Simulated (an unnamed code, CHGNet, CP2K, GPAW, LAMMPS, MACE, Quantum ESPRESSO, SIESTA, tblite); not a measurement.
# Free surface of ionic liquid ethylammonium methanesulfonate at 400 K (95 atoms) in GPAW

How do the settings of GPAW change the result for free surface of ionic liquid ethylammonium methanesulfonate at 400 K (95 atoms)? A plane-wave run serves as the yardstick.

Main program and level: GPAW 26.7.0; the method is named at each step.

## Step 1: Starting point

The cell holds 95 atoms: 15 C, 5 N, 55 H, 5 S and 15 O. Cell: a = 8.964 Å, b = 8.964 Å, c = 21.783 Å, α = 90.0°, β = 90.0°, γ = 90.0°. 5 ethylammonium, 5 methanesulfonate placed at random, at 1.24 g/cm³, as a film with 10 Å of vacuum; overlaps pushed apart, then 10 ps at 440 K with MMFF94 bonds, angles, torsions, charges and radii (Halgren, J. Comput. Chem. 17, 490 (1996)) in harmonic and 12-6 forms; charges of ions scaled by 0.8. Snapshot after 30 ps at 400 K and fixed volume. Vacuum lies along c.

The yardstick, on the same geometry:

| Item | Value |
| --- | --- |
| method | Kohn-Sham DFT, PBE, PAW, plane waves (unnamed code); cutoff 420 eV, Γ point, fermi-dirac smearing of 0.05 eV; PAW set soft_2 |
| r.m.s. force component | 1.199 eV/Å |
| longest force | 6.798 eV/Å |
| gap (highest filled to lowest empty level) | 4.432 eV |
| SCF cycles | 9 |
| time | 14 s on 4 threads of Arm Neoverse V2, shared host |
| CPU time | 54 s |

## Step 2: PBE, LCAO dzp, h 0.18 Å

Method: Kohn-Sham DFT, PBE, PAW, atomic orbitals (dzp).

File run.py:

```python
import numpy as np
from ase.io import read
from gpaw import GPAW, FermiDirac

atoms = read("structure.xyz")
atoms.calc = GPAW(
    mode="lcao",
    basis="dzp",
    h=0.18,
    xc="PBE",
    kpts={"size": (1, 1, 1), "gamma": True},
    occupations=FermiDirac(0.05),
    maxiter=200,
    symmetry={"point_group": False},
    txt="gpaw.txt",
)
energy = atoms.get_potential_energy(force_consistent=True)
forces = atoms.get_forces()
print(f"energy {energy:.6f} eV")
print("forces (eV/A)")
for i, (a, f) in enumerate(zip(atoms, forces)):
    print(f"{i:4d} {a.symbol:2s} {f[0]:10.5f} {f[1]:10.5f} {f[2]:10.5f}")
print(f"Fermi level {atoms.calc.get_fermi_level():.4f} eV")
for k in range(len(atoms.calc.get_ibz_k_points())):
    for s in range(atoms.calc.get_number_of_spins()):
        e = atoms.calc.get_eigenvalues(kpt=k, spin=s)
        n = np.searchsorted(e, atoms.calc.get_fermi_level())
        print(f"k {k} spin {s} levels about the Fermi level:", np.round(e[max(n - 6, 0):n], 4).tolist(), "|", np.round(e[n:n + 6], 4).tolist())
```

File structure.xyz:

```xyz
95
Lattice="8.96413 0.00000 0.00000 0.00000 8.96413 0.00000 0.00000 0.00000 21.78341" Properties=species:S:1:pos:R:3 pbc="T T T"
C 8.38406 0.03828 19.27614
C 7.30514 8.79928 20.34331
N 7.75155 0.41136 21.63899
H 0.27081 8.48204 19.63208
H 8.01797 8.54040 18.38346
H 8.66078 1.14158 19.19358
H 7.10111 7.76957 20.64239
H 6.31702 0.26606 20.12787
H 8.74854 0.27690 0.04945
H 7.22097 0.05378 0.65023
H 7.59647 1.41302 21.57952
C 4.22479 4.39879 0.14007
C 3.73804 3.09442 0.76569
N 2.40965 3.23847 1.30548
H 5.10319 4.19745 21.30875
H 3.38790 4.73898 21.32857
H 4.40578 5.13842 1.00552
H 4.32062 2.90554 1.66273
H 3.77829 2.31095 21.71414
H 1.77454 3.84131 0.71733
H 2.34331 3.69878 2.24434
H 1.86606 2.37173 1.34447
C 5.53347 2.95745 8.65498
C 5.69536 2.43018 7.26520
N 4.93036 3.33448 6.33069
H 5.87070 3.96833 8.69572
H 4.50905 2.96031 9.10525
H 6.15540 2.31848 9.24118
H 5.42724 1.45291 7.27653
H 6.77912 2.53515 6.97461
H 3.89339 3.15008 6.42022
H 5.10937 3.19580 5.28705
H 5.10821 4.33909 6.61497
C 6.13415 6.62853 2.50988
C 5.28202 6.05742 3.61779
N 4.48162 7.24642 4.20703
H 6.98126 7.24338 2.76780
H 6.66384 5.86649 2.04590
H 5.60339 7.12290 1.69562
H 5.88244 5.72216 4.49610
H 4.58838 5.29457 3.27993
H 3.95372 6.98503 5.12368
H 3.83979 7.66612 3.50234
H 5.21632 7.94589 4.52049
C 1.94934 0.10506 6.89184
C 1.26547 0.51499 5.51403
N 0.59396 8.28976 5.02914
H 2.64971 8.26439 6.67879
H 2.45124 0.84810 7.41703
H 1.16767 8.66840 7.55993
H 1.95248 0.86181 4.87665
H 0.46703 1.29917 5.64299
H 0.16682 8.58531 4.13798
H 8.71502 8.10286 5.57220
H 1.15700 7.38098 4.91957
C 1.42799 7.05065 0.61516
[... 35 atom lines left out ...]
O 4.77026 7.54511 7.41507
H 6.41984 7.08955 9.80057
H 7.89847 7.22634 8.85605
H 6.74389 8.54470 9.00395
```

On the command line:

```bash
> OMP_NUM_THREADS=1 python run.py > output.txt
```

Output:

```text
energy -478.653614 eV
forces (eV/A)
   0 C    -1.34503    1.72040    1.31091
   1 C     0.24449   -0.02376    0.67378
   2 N    -0.76426   -0.42048   -0.80436
   3 H     1.77854   -0.99846    0.36017
   4 H    -0.20922   -0.28102   -1.50706
   5 H    -0.40384   -0.83399   -0.25961
   6 H     0.11384   -1.20642   -0.64810
   7 H    -0.27028    0.46181   -0.33924
   8 H     1.07324    0.02744    0.14504
   9 H    -0.51848   -0.14743    0.94994
  10 H     0.03705    1.82683    0.00900
  11 C    -0.40620    0.17398    2.00640
  12 C     1.09335   -0.15199   -1.26816
  13 N    -2.05014    1.36806   -0.43828
  14 H     0.66299    0.28895   -0.12100
  15 H    -0.56491    0.75923   -0.90006
  16 H     0.11708   -0.49112   -1.25218
  17 H     1.11696   -1.01161    0.26549
  18 H    -0.20632    0.20185    1.23025
  19 H    -0.08939    0.03669   -0.70970
  20 H     0.33935   -0.08815    0.61215
  21 H    -0.10480   -1.34276    0.05163
  22 C    -1.14415   -0.18588    0.21607
  23 C     1.57677    4.61643   -0.66259
[...]
87 C    -1.00310    0.81790   -0.93160
  88 S     0.50828    3.01979    3.13642
  89 O     2.06476    1.57274   -2.42815
  90 O     0.37294   -5.10747   -0.47970
  91 O    -3.01561    0.91849   -0.10860
  92 H    -0.80586   -1.13498    0.78819
  93 H     2.01189   -0.50526    0.00320
  94 H     0.10936    0.54574   -0.34203
Fermi level -1.3484 eV
k 0 spin 0 levels about the Fermi level: [-3.4771, -3.3868, -3.3584, -2.7012, -2.649, -2.5481] | [2.596, 2.9884, 3.492, 3.668, 3.7827, 3.8572]
```

gpaw.txt:

```text
Input parameters:
  mode=LCAO(),
  basis={'default': 'dzp'},
  h=0.18,
  kpts=MonkhorstPack(size=(1, 1, 1), gamma=True),
  maxiter=200,
  occupations=Occupations(name='fermi-dirac', width=0.05, fixmagmom=False),
  symmetry=Symmetry(point_group=False),
  xc=XC(name='PBE')
Unit cell  # Å
| periodic |        x |        y |         z |   lengths |    angles |
|----------|----------|----------|-----------|-----------|-----------|
|      yes | 8.964130 | 0.000000 |  0.000000 |  8.964130 | 90.000000 |
|      yes | 0.000000 | 8.964130 |  0.000000 |  8.964130 | 90.000000 |
|      yes | 0.000000 | 0.000000 | 21.783410 | 21.783410 | 90.000000 |
Number of symmetries: 1
Symmetry operations  # r_c * U_cc + t_c -> r_c
|   | kind |            matrix            |
|---|------|------------------------------|
| 0 |  E   |  1, 0, 0,  0, 1, 0,  0, 0, 1 |
BZ-sampling:
  Number of BZ points: 1
  Number of IBZ points: 1
  Monkhorst-Pack size: [1, 1, 1]
  Monkhorst-Pack shift: [0, 0, 0]
[... lines left out ...]
eigensolver:
density mixing:
  MSR1-Mixer
occupation numbers:
  Fermi-Dirac:
    width: 0.0500  # eV
FastPoissonSolver using
    Stencil: 6*3+1=19 point O(h^6) finite-difference Laplacian
xc functional:
  name: PBE with 2 nearest neighbor stencil
interpolation: tri-quintic # 5. degree polynomial
convergence criteria:
- Maximum [total energy] change in last 3 cyles: 0.0005 eV / valence electron
- Maximum integral of absolute [dens]ity change: 0.0001 electrons / valence electron
- Maximum integral of absolute [eigenst]ate change: 4e-08 eV^2 / valence electron
maximum number of iterations: 200
SCF iterations
|iter     |      energy | eigst |  dens |
|---------|-------------|-------|-------|
|iter:   1| -510.236936 |      c|       |
|iter:   2| -503.105662 |      c| -0.73 |
|iter:   3| -478.889656 |      c| -0.77 |
|iter:   4| -478.696374 |      c| -1.38 |
|iter:   5| -478.657130 |      c| -1.78 |
|iter:   6| -478.653869c|      c| -2.62 |
|iter:   7| -478.653628c|      c| -2.97 |
|iter:   8| -478.653615c|      c| -3.40 |
|iter:   9| -478.653614c|      c| -3.86 |
|iter:  10| -478.653614c|      c| -4.45c|
Converged in 10 steps
Energy contributions relative to reference atoms: (reference = -108410.872181)
Energy contributions:
  Kinetic:         445.046343
  Coulomb:        -433.949551
  Zero:              2.836230
  External:          0.000000
  Xc:             -492.586636
  Entropy:          -0.000000
  Spinorbit:         0.000000
  ----------------------------
  Free energy:    -478.653614
  Extrapolated:   -478.653614
dipole moment: (-35.535666, -7.324162, 14.492029)  # |e|*Ang
Fermi level: -1.348
Eigenvalues  # (at kpt = [0.000, 0.000, 0.000])
| band index |      eig [eV] | occ [0-2] |
|------------|---------------|-----------|
|          0 |       -26.121 |     2.000 |
|        ... |               |           |
|        122 |        -3.638 |     2.000 |
|        123 |        -3.566 |     2.000 |
[...]
|        137 |         4.079 |     0.000 |
|        ... |               |           |
|        159 |         5.717 |     0.000 |
Gap: 5.144 eV
Transition (v -> c):
  (s=0, k=0, n=129, [0.00, 0.00, 0.00]) -> (s=0, k=0, n=130, [0.00, 0.00, 0.00])
No difference between direct/indirect transitions
```

Banners, paths, timers and routine set-up lines are dropped from the logs unmarked, and long logs keep their key lines alone; longer cuts are marked.

Numbers from this run, and their distance from the reference:

```
r.m.s. force component                           : 1.58 eV/Å
r.m.s. difference of force components            : 553.6 meV/Å
longest difference of force vectors              : 2283 meV/Å
force difference over r.m.s. force               : 46.17 %
slope of forces against the reference's          : 1.262
correlation of force components                  : 0.9574
gap (highest filled to lowest empty level) : 5.144 eV
gap difference                                   : 0.7118 eV
```

This run lies far from the reference in forces at the same functional.

Length of the force difference by element (eV/Å):

```tsv
element	atoms	mean	most
C	15	0.48	0.77
H	55	0.59	0.94
N	5	0.48	0.51
O	15	2.0	2.3
S	5	0.96	1.1
```

Levels nearest the highest filled one (eV from it): -0.93, -0.84, -0.81, -0.15, -0.10, 0.00, 5.14, 5.54, 6.04, 6.22, 6.33, 6.41.

The surroundings of N36, one of the 5 N atoms, nearest first, numbered as they follow in the input and with coordinates relative to it.

```tsv
atom	x	y	z	distance (Å)	bonds	Fx	Fy	Fz (eV/Å)
N36	0.00	0.00	0.00	0.00	4	0.86	-0.59	1.54
H43	-0.64	0.42	-0.70	1.04	1	-0.45	0.34	-0.19
H44	0.73	0.70	0.31	1.06	1	-0.47	-0.19	-0.30
H42	-0.53	-0.26	0.92	1.09	1	0.41	0.10	-1.35
C35	0.80	-1.19	-0.59	1.55	4	0.22	2.15	1.01
H40	1.40	-1.52	0.29	2.09	1	0.03	-0.32	-0.30
H41	0.11	-1.95	-0.93	2.16	1	-0.60	-0.61	-0.11
C34	1.65	-0.62	-1.70	2.45	4	-0.63	0.39	0.50
H39	1.12	-0.12	-2.51	2.75	1	-0.72	0.42	-0.29
O59	-1.97	1.22	-1.64	2.83	1	2.20	0.03	2.47
O76	-2.30	-1.29	1.15	2.88	1	2.35	5.59	1.07
H37	2.50	0.00	-1.44	2.88	1	0.41	1.18	1.01
```

Atoms are counted from 1 here, from 0 in the log.

Forces lie 46 % from the reference's.

## Step 3: PBE, LCAO szp(dzp), h 0.18 Å

Method: Kohn-Sham DFT, PBE, PAW, atomic orbitals (szp(dzp)).

run.py: that of step 2 with these lines changed.

```diff
@@ -7,3 +7,3 @@
     mode="lcao",
-    basis="dzp",
+    basis="szp(dzp)",
     h=0.18,
```

structure.xyz is that of step 2.

Output:

```text
energy -413.671315 eV
forces (eV/A)
   0 C    -1.82068    2.23537    1.79556
   1 C     1.24319    0.48098    0.07035
   2 N    -1.02421   -1.57138   -2.17445
   3 H     3.22233   -2.01974    1.17527
   4 H    -1.00353   -1.24930   -3.06954
   5 H    -0.07928    0.92324   -0.20302
[...]
92 H    -1.51600   -1.65717    2.58684
  93 H     4.01233   -0.88763    0.00942
  94 H    -0.11214    2.33301   -0.08539
Fermi level -0.6966 eV
k 0 spin 0 levels about the Fermi level: [-3.237, -3.0831, -2.9213, -2.2655, -2.0603, -1.9089] | [2.5894, 3.3106, 3.6341, 3.7251, 3.9097, 4.0098]
```

gpaw.txt:

```text
Input parameters:
  mode=LCAO(),
  basis={'default': 'szp(dzp)'},
  h=0.18,
  kpts=MonkhorstPack(size=(1, 1, 1), gamma=True),
  maxiter=200,
  occupations=Occupations(name='fermi-dirac', width=0.05, fixmagmom=False),
[... lines left out ...]
  Fermi-Dirac:
[... lines left out ...]
convergence criteria:
- Maximum [total energy] change in last 3 cyles: 0.0005 eV / valence electron
[... lines left out ...]
Converged in 10 steps
[... lines left out ...]
  Free energy:    -413.671315
[... lines left out ...]
Fermi level: -0.697
[... lines left out ...]
|        ... |               |           |
|        159 |         6.077 |     0.000 |
Gap: 4.498 eV
Transition (v -> c):
  (s=0, k=0, n=129, [0.00, 0.00, 0.00]) -> (s=0, k=0, n=130, [0.00, 0.00, 0.00])
No difference between direct/indirect transitions
```

Numbers from this run, and their distance from the reference:

| Property | Result |
| --- | --- |
| r.m.s. force component | 2.141 eV/Å |
| r.m.s. difference of force components | 1494 meV/Å |
| longest difference of force vectors | 3952 meV/Å |
| force difference over r.m.s. force | 124.6 % |
| slope of forces against the reference's | 1.317 |
| correlation of force components | 0.7378 |
| gap (highest filled to lowest empty level) | 4.498 eV |
| gap difference | 0.066 eV |

This is a coarse setting, run to see what it loses.

Against the first run (46 %), the force difference from the reference is 125 %, with 580 basis functions against 795: the smaller basis costs accuracy.

[end of part 1 of 2]

[Also dropped from logs without a mark: logging warnings of Python, and SIESTA's first energy breakdown and zero terms.]

[Logs are printed without paths, hosts, clocks, repeated set-up lines and the standing remarks that a program may print on its own settings, such as how far it seeks lower states.]

[Hosts, paths, dates, database ids (printed as entryN), source tags and the programs' standing remarks are cut or masked in the printed files.]

[The MMFF94 radii named for the starting cell were scaled by 0.96; in molecules described by MMFF94, hydrogen bound to N, O or S took a small fixed 12-6 site in their place.]

[This study's Quantum ESPRESSO runs used version 7.5.]
